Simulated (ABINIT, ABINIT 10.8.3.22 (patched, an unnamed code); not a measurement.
**How the form of the self-energy moves the gap of SiC (Moissanite)**

Wanted: the gap of SiC (Moissanite) under several approximations, with cost.

Calculated with ABINIT 10.8.3.22 (patched build); LDA and many-body steps on it, plane waves.

**What was measured.**

- Gap 3.33 eV: band gap at cryogenic temperature; bulk crystal (literature value) (quoted in “Silicon carbide diodes for neutron detection”, 2020, arxiv:2009.14696).

Most raw output is cut from this account.

## 1. Starting point

Symmetry: P6_3mc, No. 186, hexagonal system. Conventional cell: a = 3.076 Å, b = 3.076 Å, c = 5.048 Å, α = 90.00°, β = 90.00°, γ = 120.00°. Nearest to Si lie 4 C at 1.87 to 1.94 Å. C has 4 Si at 1.87 to 1.94 Å nearest. Farther neighbours are not listed.

Coordinates:

```cif
data_structure
_symmetry_space_group_name_H-M 'P 1'
_symmetry_Int_Tables_number 1
_cell_length_a 3.0760
_cell_length_b 3.0760
_cell_length_c 5.0480
_cell_angle_alpha 90.000
_cell_angle_beta 90.000
_cell_angle_gamma 120.000
_cell_volume 41.36
loop_
_atom_site_label
_atom_site_type_symbol
_atom_site_fract_x
_atom_site_fract_y
_atom_site_fract_z
_atom_site_occupancy
Si1 Si 0.33333 0.66667 0.00000 1
Si2 Si 0.66667 0.33333 0.50000 1
C3 C 0.33333 0.66667 0.38500 1
C4 C 0.66667 0.33333 0.88500 1
```

The cell and positions come from the Crystallography Open Database and are kept as given unless a step says otherwise.

## 2. Empty states on the mesh, 3×3×2 mesh, 143 bands

This step: ABINIT 10.8.3.22 (patched build); DFT, LDA, plane waves, norm-conserving pseudopotentials.

The sums over transitions need many empty states on a uniform mesh; this step solves for them.

The input, run.abi:

```
acell 3*1.0 Angstrom
rprim 
  3.075999999976 0.000000000005 0.000000000000
  -1.537999999993 2.663894142018 0.000000000000
  0.000000000000 0.000000000000 5.048000000000
ntypat 2
znucl 14 6
natom 4
typat 1 1 2 2
xred 
  0.333333333333 0.666666666667 0.000000000000
  0.666666666667 0.333333333333 0.500000000000
  0.333333333333 0.666666666667 0.385000000000
  0.666666666667 0.333333333333 0.885000000000
pp_dirpath "pseudos"
pseudos "Si.upf, C.upf"
ecut 37
ngkpt 3 3 2
nshiftk 1
shiftk 0 0 0
kptopt 1
chksymbreak 0
iscf -2
irdden 1
istwfk *1
nband 143
nbdbuf 12
tolwfr 1e-09
nstep 60
prtvol 0
indata_prefix "in"
outdata_prefix "out"
tmpdata_prefix "tmp"
```

On the command line:

```console
$ abinit run.abi > log
```

The job ended after 1.8 min (1 MPI rank of Arm Neoverse N1, shared host; peak memory 0.1 GiB).

This step gave:

| Quantity | Value |
| --- | --- |
| gap | 2.222 eV |
| k of the valence top | 0, 0, 0 |
| k of the conduction bottom | 0.3333, 0.3333, 0 |
| least direct gap | 4.311 eV |
| k points computed | 6 |
| lowest point of the top converged band, above the valence top | 101.6631 eV |

On this mesh the gap is 2.222 eV.

The density comes from a self-consistent run that is not shown.

## 3. Screening, 3×3×2 mesh, 58 bands, screening to 141.5 eV

The RPA dielectric matrix is built and inverted for each q.

This step: RPA screening on LDA, plane waves, norm-conserving pseudopotentials.

Edit run.abi of step 2 so:

```diff
@@ -22,10 +22,11 @@
 chksymbreak 0
-iscf -2
-irdden 1
 istwfk *1
-nband 143
-nbdbuf 12
-tolwfr 1e-09
-nstep 60
-prtvol 0
+occopt 1
+irdwfk 1
+optdriver 3
+nband 58
+ecuteps 5.2
+inclvkb 2
+awtr 1
+symchi 1
 indata_prefix "in"
```

On the command line:

```console
$ abinit run.abi > log
```

Wall time 16 s (1 MPI rank); peak memory 0.16 GiB.

This step gave:

```yaml
eps_infinity_with_local_fields_on_this_mesh_along_the_program_s_q_direction: 8.801
the_same_without_local_fields: 9.635
plasma_frequency: 23.09 eV
plane_waves_in_the_screening_matrix: 147
```

Local fields lower ε∞ by 9 %. On a Γ-centred mesh this coarse the value itself is usually too large, while a short band sum pulls it down.

## 4. G0W0, Godby-Needs plasmon pole

The self-energy is evaluated for the states that the input lists, and the levels follow from it, in one-shot runs by the linearised quasiparticle equation.

This step: G0W0 on LDA, plane waves, norm-conserving pseudopotentials.

Edit run.abi of step 3 so:

```diff
@@ -25,8 +25,19 @@
 irdwfk 1
-optdriver 3
+optdriver 4
 nband 58
+gwcalctyp 0
+ecutsigx 37
+symsigma 1
+nkptgw 3
+kptgw 
+  0.0000000000 0.0000000000 0.0000000000
+  0.3333333333 0.3333333333 0.0000000000
+  0.3333333333 0.0000000000 0.0000000000
+bdgw 
+  6 10
+  7 10
+  7 10
 ecuteps 5.2
-inclvkb 2
-awtr 1
-symchi 1
+irdscr 1
+ppmodel 1
 indata_prefix "in"
```

On the command line:

```console
$ abinit run.abi > log
```

The job ended after 15 s (1 MPI rank; peak memory 0.16 GiB).

Numbers from this step:

```yaml
g0w0_gap_on_the_points_computed: 2.814 eV
starting_gap_on_the_mesh: 2.222 eV
k_of_the_valence_top: 0, 0, 0
k_of_the_conduction_bottom: 0.3333, 0.3333, 0
z_at_the_valence_top: 0.8
z_at_the_conduction_bottom: 0.829
least_direct_g0w0_gap_on_the_computed_points: 5.237 eV
```

The gap on the mesh goes from 2.22 eV to 2.81 eV, a correction of +0.59 eV.

## 5. G0W0, Hybertsen-Louie plasmon pole

Edit run.abi of step 4 so:

```diff
@@ -41,3 +41,3 @@
 irdscr 1
-ppmodel 1
+ppmodel 2
 indata_prefix "in"
```

On the command line:

```console
$ abinit run.abi > log
```

The job ended after 15 s (1 MPI rank; peak memory 0.16 GiB).

Numbers from this step:

```
G0W0 gap on the points computed              : 2.788 eV
starting gap on the mesh                     : 2.222 eV
k of the valence top                         : 0, 0, 0
k of the conduction bottom                   : 0.3333, 0.3333, 0
Z at the valence top                         : 0.822
Z at the conduction bottom                   : 0.844
least direct G0W0 gap on the computed points : 5.268 eV
```

Against G0W0 in ABINIT (3×3×2 mesh, 58 bands, screening to 141.5 eV, Godby-Needs plasmon pole), the gap moves by −0.026 eV.

## 6. G0W0, von der Linden-Horsch plasmon pole

Edit run.abi of step 5 so:

```diff
@@ -41,3 +41,3 @@
 irdscr 1
-ppmodel 2
+ppmodel 3
 indata_prefix "in"
```

On the command line:

```console
$ abinit run.abi > log
```

The job ended after 7.4 s (1 MPI rank; peak memory 0.15 GiB).

This step gave:

| Quantity | Value |
| --- | --- |
| G0W0 gap on the points computed | 2.747 eV |
| starting gap on the mesh | 2.222 eV |
| k of the valence top | 0, 0, 0 |
| k of the conduction bottom | 0.3333, 0.3333, 0 |
| least direct G0W0 gap on the computed points | 5.220 eV |

Against G0W0 in ABINIT (3×3×2 mesh, 58 bands, screening to 141.5 eV, Godby-Needs plasmon pole), the gap moves by −0.067 eV.

## 7. One-shot COHSEX

This step: one-shot COHSEX on LDA, plane waves, norm-conserving pseudopotentials.

Edit run.abi of step 6 so:

```diff
@@ -27,3 +27,3 @@
 nband 58
-gwcalctyp 0
+gwcalctyp 7
 ecutsigx 37
@@ -41,3 +41,2 @@
 irdscr 1
-ppmodel 3
 indata_prefix "in"
```

On the command line:

```console
$ abinit run.abi > log
```

It took 4 s on 1 MPI rank; peak memory 0.12 GiB.

This step gave:

```yaml
quasiparticle_gap_on_the_points_computed: 3.799 eV
starting_gap_on_the_mesh: 2.222 eV
k_of_the_valence_top: 0, 0, 0
k_of_the_conduction_bottom: 0.3333, 0.3333, 0
least_direct_quasiparticle_gap_on_the_computed_points: 6.187 eV
```

Against G0W0 in ABINIT (3×3×2 mesh, 58 bands, screening to 141.5 eV, Godby-Needs plasmon pole), the gap moves by +0.985 eV.

## 8. One-shot Hartree-Fock

This step: one-shot Hartree-Fock on LDA, plane waves, norm-conserving pseudopotentials.

Edit run.abi of step 7 so:

```diff
@@ -26,4 +26,4 @@
 optdriver 4
-nband 58
-gwcalctyp 7
+nband 12
+gwcalctyp 5
 ecutsigx 37
@@ -39,4 +39,4 @@
   7 10
-ecuteps 5.2
-irdscr 1
+ixc_sigma 40
+fftgw 31
 indata_prefix "in"
```

On the command line:

```console
$ abinit run.abi > log
```

The job ended after 3.6 s (1 MPI rank; peak memory 0.1 GiB).

Numbers from this step:

- quasiparticle gap on the points computed: 9.143 eV
- starting gap on the mesh: 2.222 eV
- k of the valence top: 0, 0, 0
- k of the conduction bottom: 0.3333, 0.3333, 0
- least direct quasiparticle gap on the computed points: 12.36 eV

Against G0W0 in ABINIT (3×3×2 mesh, 58 bands, screening to 141.5 eV, Godby-Needs plasmon pole), the gap moves by +6.329 eV.

## 9. Screening, 3×3×2 mesh, 58 bands, screening to 141.5 eV

This step: RPA screening on LDA, plane waves, norm-conserving pseudopotentials.

Edit run.abi of step 8 so:

```diff
@@ -25,18 +25,14 @@
 irdwfk 1
-optdriver 4
-nband 12
-gwcalctyp 5
-ecutsigx 37
-symsigma 1
-nkptgw 3
-kptgw 
-  0.0000000000 0.0000000000 0.0000000000
-  0.3333333333 0.3333333333 0.0000000000
-  0.3333333333 0.0000000000 0.0000000000
-bdgw 
-  6 10
-  7 10
-  7 10
-ixc_sigma 40
-fftgw 31
+optdriver 3
+nband 58
+ecuteps 5.2
+inclvkb 2
+awtr 1
+symchi 1
+gwcalctyp 2
+nfreqre 16
+freqremax 40 eV
+nfreqim 8
+spmeth 1
+nomegasf 120
 indata_prefix "in"
```

On the command line:

```console
$ abinit run.abi > log
```

It took 21 s on 1 MPI rank; peak memory 0.2 GiB.

Numbers from this step:

```yaml
eps_infinity_with_local_fields_on_this_mesh_along_the_program_s_q_direction: 8.817
the_same_without_local_fields: 9.654
plasma_frequency: 23.09 eV
plane_waves_in_the_screening_matrix: 147
```

## 10. G0W0, contour deformation

This step: G0W0 on LDA, plane waves, norm-conserving pseudopotentials.

Edit run.abi of step 9 so:

```diff
@@ -25,14 +25,18 @@
 irdwfk 1
-optdriver 3
+optdriver 4
 nband 58
+gwcalctyp 2
+ecutsigx 37
+symsigma 1
+nkptgw 3
+kptgw 
+  0.0000000000 0.0000000000 0.0000000000
+  0.3333333333 0.3333333333 0.0000000000
+  0.3333333333 0.0000000000 0.0000000000
+bdgw 
+  6 10
+  7 10
+  7 10
 ecuteps 5.2
-inclvkb 2
-awtr 1
-symchi 1
-gwcalctyp 2
-nfreqre 16
-freqremax 40 eV
-nfreqim 8
-spmeth 1
-nomegasf 120
+irdscr 1
 indata_prefix "in"
```

On the command line:

```console
$ abinit run.abi > log
```

Wall time 11 s (1 MPI rank); peak memory 0.2 GiB.

This step gave:

* G0W0 gap on the points computed: 2.861 eV
* starting gap on the mesh: 2.222 eV
* k of the valence top: 0, 0, 0
* k of the conduction bottom: 0.3333, 0.3333, 0
* least direct G0W0 gap on the computed points: 5.271 eV

Against G0W0 in ABINIT (3×3×2 mesh, 58 bands, screening to 141.5 eV, Godby-Needs plasmon pole), the gap moves by +0.047 eV.

## 11. Side by side

Times are wall times on 1 MPI rank of Arm Neoverse N1, shared host, good to a factor of about two. A run's time includes the screening step that it read.

```tsv
run	mesh	bands	screening cutoff (eV)	DFT gap (eV)	gap on the mesh (eV)	direct (eV)	ε∞ used	time
G0W0, Godby-Needs plasmon pole	3×3×2	58	141.5	2.222	2.814	5.237	8.80	32 s
G0W0, Hybertsen-Louie plasmon pole	3×3×2	58	141.5	2.222	2.788	5.268	8.80	31 s
G0W0, von der Linden-Horsch plasmon pole	3×3×2	58	141.5	2.222	2.747	5.220	8.80	24 s
one-shot COHSEX	3×3×2	58	141.5	2.222	3.799	6.187	8.80	20 s
one-shot Hartree-Fock	3×3×2	-	-	2.222	9.143	12.359	-	3.6 s
G0W0, contour deformation	3×3×2	58	141.5	2.222	2.861	5.271	8.82	32 s
```

## 12. What came out

| Property | Result |
| --- | --- |
| G0W0, Godby-Needs plasmon pole | 2.814 eV |
| G0W0, Hybertsen-Louie plasmon pole | 2.788 eV |
| G0W0, von der Linden-Horsch plasmon pole | 2.747 eV |
| one-shot COHSEX | 3.799 eV |
| one-shot Hartree-Fock | 9.143 eV |
| G0W0, contour deformation | 2.861 eV |
| known limits | not at the basis limit; coarse k mesh |

What this shows: G0W0, Hybertsen-Louie plasmon pole: −0.026 eV against G0W0, Godby-Needs plasmon pole. G0W0, von der Linden-Horsch plasmon pole: −0.067 eV against G0W0, Godby-Needs plasmon pole. One-shot COHSEX: +0.985 eV against G0W0, Godby-Needs plasmon pole. One-shot Hartree-Fock: +6.329 eV against G0W0, Godby-Needs plasmon pole. G0W0, contour deformation: +0.047 eV against G0W0, Godby-Needs plasmon pole. Bare exchange alone opens the gap to 9.14 eV; against G0W0, correlation takes back 6.33 eV. Static COHSEX lies above G0W0: it lacks the factor Z and overstates the Coulomb hole of the filled states. Against experiment, by G0W0, Godby-Needs plasmon pole: the gap of 2.81 eV lies −0.52 eV from the measured 3.33 eV (kind not stated, quoted 2020). These are gaps on the mesh, at modest bands and cutoff. The calculation has static nuclei and no excitons; a measured gap holds zero-point and thermal motion, which mostly lowers it. Bands and cutoff are finite, so the gap is not at the basis limit. The miss can reach some tenths of an eV and take either sign; the mesh is an error of its own. In the G0W0 runs levels were corrected at 3 k points alone, so a gap called «on the mesh» is the least over those, and an edge elsewhere would be missed. The 3×3×2 mesh is coarse for this cell, which bears on the long-range parts of exchange and screening.

[Paths, hosts, dates, memory and timing lines, banners, echoed tables and standing remarks are left out of the program output.]

[Logs are printed without paths, hosts, clocks, repeated set-up lines and the standing remarks that a program may print on its own settings, such as how far it seeks lower states.]

[Runs of the session that timed out or met a known fault of the program may be left out.]

[Hosts, paths, dates, database ids (printed as entryN), source tags and the programs' standing remarks are cut or masked in the printed files.]

[G0W0 gaps are taken among the corrected bands and points alone; a level outside them can change the order at an edge.]

[Where the unnamed code stands beside ABINIT at settings called matched, ABINIT's density can come from a denser mesh and the files from another edition; pairs whose starting gaps differed by over 0.03 eV were left out, so agreement reads better than it is.]
